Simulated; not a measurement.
# Ce3Sn: unfolded bands, part 2 of 3

How much of the parent's band structure survives the superstructure in Ce3Sn? Spin–orbit coupling is left out of the bands unless a step names it.

DFT, LDA+U, plane-wave PAW, default files, scalar-relativistic (the session's first sound run).

So far: Set-up; Unfolding onto the small cell.

In doubt: a part-filled 4f shell, where there is one, can sit in one of many states, so energies may not be the lowest and differences between runs may mislead.

## Step 2: Unfolding onto the small cell (continued)

Peaks of A(k,E) at the labelled points: for each region the eleven nearest the zero at most, each over 6 % of that point's highest, and the highest may be left out; weight and spread sum the levels within three half widths or 0.3 eV, so near peaks share levels. Peaks of the spectral function:

```
point  weight on  E (eV)  A (1/eV)  weight near the peak  rms spread of levels (eV)
    Γ      total   -7.74     2.031                 0.985                      0.026
    Γ      total   -2.84     0.866                 0.492                      0.095
    Γ      total   -2.24     1.525                 0.662                          0
    Γ      total   -1.28     1.204                 0.846                      0.165
    Γ      total    0.14     1.905                 0.965                      0.054
    X      total   -7.74     0.702                 0.338                      0.026
    X      total   -2.82      0.93                 0.503                      0.095
    X      total   -2.24     1.872                 0.779                          0
    X      total   -1.26     4.005                 3.051                      0.169
    X      total    0.12     3.254                 1.678                      0.054
    U      total   -7.08     0.763                 0.366                      0.024
    U      total   -2.28     2.683                 1.488                      0.165
    U      total   -1.76     2.756                  1.55                       0.09
    U      total   -0.68     1.605                 1.148                      0.144
    U      total   -0.44     1.678                 1.283                      0.191
    U      total       1     1.538                 1.094                      0.133
    U      total     1.2     1.577                 1.094                      0.133
    K      total   -7.08     0.763                 0.366                      0.024
    K      total   -2.28     2.683                 1.488                      0.165
    K      total   -1.76     2.756                  1.55                       0.09
    K      total   -0.68     1.605                 1.148                      0.144
    K      total   -0.44     1.678                 1.283                      0.191
    K      total       1     1.538                 1.094                      0.133
    K      total     1.2     1.577                 1.094                      0.133
    L      total   -7.36     1.056                   0.5                      0.015
    L      total    -2.4     1.208                   0.5                          0
    L      total   -1.52     2.116                  1.75                      0.227
    L      total   -1.24     2.143                   1.5                      0.154
    L      total    -0.6     2.976                   1.5                      0.056
    L      total     1.1      1.93                   1.5                      0.184
    L      total    1.44     1.971                   1.5                      0.184
    W      total   -6.84     0.758                 0.362                      0.024
    W      total   -3.32     0.781                 0.411                      0.073
    W      total    -2.3     1.813                 0.784                       0.02
    W      total    -1.5     3.494                  2.05                      0.105
    W      total     0.3     1.281                 0.862                      0.132
    W      total    0.52      1.32                 0.862                      0.132
    W      total     1.6     3.228                  2.77                      0.218
```

The DOS has structure finer than the step of the table below, so its rows give means over 1 eV, whole bins alone (the curve runs from -22.1 to 1.68 eV). Peaks (eV: height): total -20.6: 100, -17.0: 17.2, -2.3: 12.9; Ce 5d -6.9: 1.14, -1.4: 3.37, 0.0: 3.97, 1.0: 5.38; Ce 4f -2.3: 10.0; Sn 5p -2.6: 1.03, -1.9: 1.85, -1.4: 1.79, -0.6: 0.484; Ce 6s -17.6: 0.152, -6.9: 0.572, -2.6: 0.797, -1.9: 0.586.

* holds the states left over by the projection beside any projected weight of its own. Table of DOS by E, zero at the Fermi level; means over each step; 7 of 9 lines; values in states/eV/cell:

```
E (eV)   total    Ce 5d    Ce 4f    Sn 5p    Ce 6s    Sn 5s  Ce 6p*
   -21    10.0   0.0153   6.8e-4   3.8e-4  0.00394   9.3e-5       0
   -20       0        0        0        0        0        0       0
   -19   0.133  0.00258   2.3e-5   6.0e-5  0.00250   5.5e-5       0
   -18    7.35    0.151  0.00388   0.0795   0.0944   0.0155       0
   -17    10.1    0.129  0.00520   0.0249   0.0533  0.00261       0
   -16   0.408  0.00147   2.7e-4   6.1e-4   9.7e-5        0       0
   -15       0        0        0        0        0        0       0
   -14       0        0        0        0        0        0       0
   -13       0        0        0        0        0        0       0
   -12       0        0        0        0        0        0       0
   -11       0        0        0        0        0        0       0
   -10       0        0        0        0        0        0       0
    -9       0        0        0        0        0        0       0
    -8  0.0537  0.00650   3.6e-5   9.5e-5   0.0197   0.0268  5.9e-4
    -7    1.95    0.380  0.00689  0.00362    0.230     1.27  0.0579
    -6       0        0        0        0        0        0       0
    -5       0        0        0        0        0        0       0
    -4       0   6.0e-6        0   6.4e-6   5.9e-6        0       0
    -3    1.47    0.463    0.210    0.427    0.327   0.0162  0.0227
    -2    6.62     1.91     2.77     1.35    0.464   0.0215   0.112
    -1    3.78     2.62   0.0817    0.738    0.232   0.0101  0.0977
     0    4.11     3.34    0.170    0.294    0.186   0.0147   0.102
     1    4.81     3.74    0.449    0.275    0.136   0.0275   0.175
```

Simulated valence spectra by photon energy, shown to 13 eV, since a deeper line would dwarf them at some energies; the 100 % can be that line's tail at the edge; this run's widths, added to any smearing of the DOS itself: Gaussian 0.2 eV, Lorentzian 0.2 eV. Table of intensity by binding energy, zero at the Fermi level; values in % of the maximum within 13 eV:

```
binding energy (eV)  21.2 eV  150 eV  900 eV  1486.7 eV  8047.8 eV
               -1.0     2.41   0.257   0.726       1.11       1.14
               -0.5     6.06   0.449    1.57       2.49       2.43
                0.0     59.8    2.47    13.2       21.7       20.2
                0.5     94.1    3.45    20.4       34.1       32.6
                1.0     77.4    3.48    17.9       29.8       31.7
                1.5     95.5    6.74    25.4       41.7       50.7
                2.0     73.8    39.4    50.5       60.5       48.1
                2.5     45.0    60.1    63.0       65.8       36.0
                3.0     16.3    5.35    8.51       11.5       14.0
                3.5     3.21    1.48    2.09       2.66       2.75
                4.0     1.50   0.721    1.04       1.34       1.46
                4.5    0.985   0.434   0.691      0.932       1.21
                5.0    0.751   0.296   0.539      0.775       1.25
                5.5    0.674   0.224   0.497      0.776       1.61
                6.0    0.830   0.199   0.613       1.06       2.92
                6.5     2.83   0.367    1.98       3.89       13.8
                7.0     18.9    1.77    12.2       24.7       91.7
                7.5     3.40   0.377    2.39       4.79       17.5
                8.0    0.669   0.118   0.562       1.05       3.19
                8.5    0.346  0.0820   0.365      0.658       1.70
                9.0    0.239  0.0677   0.314      0.561       1.33
                9.5    0.184  0.0595   0.300      0.537       1.22
               10.0    0.150  0.0545   0.303      0.548       1.22
               10.5    0.126  0.0514   0.318      0.580       1.29
               11.0    0.109  0.0499   0.343      0.632       1.42
               11.5        -  0.0499   0.378      0.705       1.60
               12.0        -  0.0515   0.426      0.805       1.86
               12.5        -  0.0548   0.491      0.939       2.22
```

Maxima picked by a test of local sharpness, so broad peaks and shoulders can be missing; peaks within 0.45 eV of a curve's cut are left out. Valence peaks, by row:

```
photon energy (eV)  binding energy (eV)  height (% of the maximum within 13 eV)  main shell  its share (%)
              21.2                 6.95                                    20.2       Ce 5d          98.03
              21.2                 1.45                                   97.33       Ce 5d          90.83
              21.2                  0.3                                     100       Ce 5d          98.25
               150                20.65                                   26.56       Sn 4d          99.39
               150                17.05                                   12.65       Ce 5p          98.19
               150                  2.3                                     100       Ce 4f          99.28
               900                20.65                                   829.4       Sn 4d          99.83
               900                17.55                                   108.8       Ce 5p           96.8
               900                17.05                                   125.1       Ce 5p          98.06
               900                 6.95                                   13.25       Sn 5s          66.01
               900                  2.3                                     100       Ce 4f          89.37
               900                  0.3                                   21.59       Ce 5d          83.94
              1487                20.65                                    1258       Sn 4d          99.77
              1487                 17.5                                     242       Ce 5p           97.7
              1487                17.05                                   279.1       Ce 5p          98.61
              1487                 6.95                                   26.85       Sn 5s          70.96
              1487                  2.3                                     100       Ce 4f          80.21
              1487                  0.3                                   35.89       Ce 5d          87.82
              8048                20.65                                   715.2       Sn 4d          98.81
              8048                 17.5                                   772.4       Ce 5p           99.2
              8048                17.05                                   895.2       Ce 5p           99.6
              8048                 6.95                                     100       Sn 5s          89.75
              8048                 1.85                                      51       Sn 5p          43.24
              8048                  1.5                                   50.88       Ce 5d          46.09
              8048                 0.35                                   33.48       Ce 5d          78.78
```

Sums over each group's atoms; left-over states aren't shared out by site. Site centres, by row:

```
group  element  shell  occupied states  centre of occupied part (eV)  centre up to the window's top (eV)
  Ce1       Ce     6s            1.529                        -4.331                              -3.662
  Ce1       Ce     5p            17.42                        -17.37                              -17.37
  Ce1       Ce     5d            7.483                        -2.134                             -0.8729
  Ce1       Ce     4f            3.146                        -2.266                              -1.703
  Sn4       Sn     5s            1.365                        -6.935                              -6.711
  Sn4       Sn     5p            2.737                        -2.404                              -1.966
  Sn4       Sn     4d            9.987                        -20.63                              -20.62
```

The spectra weight each projected shell by its atomic cross section (Dirac–Hartree–Slater) and angular factor, for unpolarised light with the analyser at 54.7° from the beam. Broadening, on top of any smearing of the DOS itself: a Gaussian of 0.2 eV and a Lorentzian of 0.2 eV plus 0 times the binding energy (full widths), Fermi edge at 20 K. Curves are cut 10 eV under the photon energy, above any shell that the free atom's threshold puts out of reach, or at the lower edge of the window: 11.2 eV at 21.2 eV, 22.1 eV at 150 eV, 22.1 eV at 900 eV, 22.1 eV at 1486.7 eV and 22.1 eV at 8047.8 eV. A star in tables and legends marks shells that hold the states left over by the projection (0.1 % of the filled ones), a stand-in for orbitals that the files don't project on. Dipole terms alone, which is rough above 3 keV; no background, satellites or final-state effects.

How the area divides among the shells (%):

```
shell  21.2 eV  150 eV  900 eV  1486.7 eV  8047.8 eV
Ce 5p      0.0    19.7    28.4       37.5       73.4
Ce 5d     91.6     2.2     6.6        6.8        3.4
Ce 4f      2.1    64.4     8.5        4.5        0.3
Sn 5s      0.0     0.9     0.9        1.1        3.2
Sn 5p      6.0     0.7     1.1        1.3        2.1
Sn 4d      0.0    11.8    54.3       48.5       16.5
```

Cross sections used, in Mb an electron:

```
shell  21.2 eV  150 eV  900 eV  1486.7 eV  8047.8 eV
Ce 5p        -   0.034  0.0038     0.0016     4.3e-5
Ce 5d      3.6  0.0089  0.0020     6.8e-4     4.7e-6
Ce 4f     0.19    0.61  0.0062     0.0011     1.0e-6
Sn 5s   0.0091   0.020  0.0015     6.1e-4     2.4e-5
Sn 5p     0.64  0.0077  9.0e-4     3.7e-4     7.9e-6
Sn 4d        -   0.036   0.013     0.0037     1.7e-5
```

States with weight above 0.08 nearest the zero at Γ of the zone, within the window kept, -7.8 to 2.0 eV (levels that the program groups as degenerate share a row):

```
E (eV)  weight, total  spin
 -7.72           0.49  down
 -2.99           0.25    up
 -2.80           0.25  down
 -2.24           0.66    up
 -1.44           0.10    up
 -1.29           0.35    up
 -1.19           0.09  down
 -0.98           0.30  down
  0.08           0.47    up
  0.19           0.49  down
```

States with weight above 0.08 nearest the zero at X of the zone, within the window kept, -7.8 to 2.0 eV (levels that the program groups as degenerate share a row):

```
E (eV)  weight, total  spin
 -7.72           0.17  down
 -2.99           0.25    up
 -2.80           0.25  down
 -2.24           0.78    up
 -1.44           0.63    up
 -1.29           0.89    up
 -1.19           0.64  down
 -0.98           0.90  down
  0.08           0.84    up
  0.19           0.83  down
```

States with weight above 0.08 nearest the zero at U of the zone, within the window kept, -7.8 to 2.0 eV (levels that the program groups as degenerate share a row):

```
E (eV)  weight, total  spin
 -1.77           0.12  down
 -1.76           0.23    up
 -1.62           0.24  down
 -1.60           0.41  down
 -0.70           0.55    up
 -0.43           0.56  down
 -0.14           0.12    up
  0.17           0.10  down
  0.97           0.47    up
  1.23           0.51  down
```

States with weight above 0.08 nearest the zero at K of the zone, within the window kept, -7.8 to 2.0 eV (levels that the program groups as degenerate share a row):

```
E (eV)  weight, total  spin
 -1.77           0.12  down
 -1.76           0.23    up
 -1.62           0.24  down
 -1.60           0.41  down
 -0.70           0.55    up
 -0.43           0.56  down
 -0.14           0.12    up
  0.17           0.10  down
  0.97           0.47    up
  1.23           0.51  down
```

At the Fermi level the DOS is 4.70 states/eV a cell, and on the broadened curves Ce 5d holds 82 % of the total there.

Run time: 77 s on 4 threads of Intel Xeon Platinum 8375C at 2.90GHz (Ice Lake), shared host (SCF, states at listed k-points, bands and DOS, LDA+U, spin-polarised, Ce3Sn, 4 atoms, k-mesh 8×8×8, cutoff 420 eV, dense mesh 10×10×10).

[end of part 2 of 3]

[Logs are printed without paths, hosts, clocks, repeated set-up lines and the standing remarks that a program may print on its own settings, such as how far it seeks lower states.]

[Hosts, paths, dates, database ids (printed as entryN), source tags and the programs' standing remarks are cut or masked in the printed files.]

[Maps of the electrostatic potential energy from the program leave out the sawtooth potential of an applied field or a dipole correction, so their vacuum need not be flat; work functions include it.]
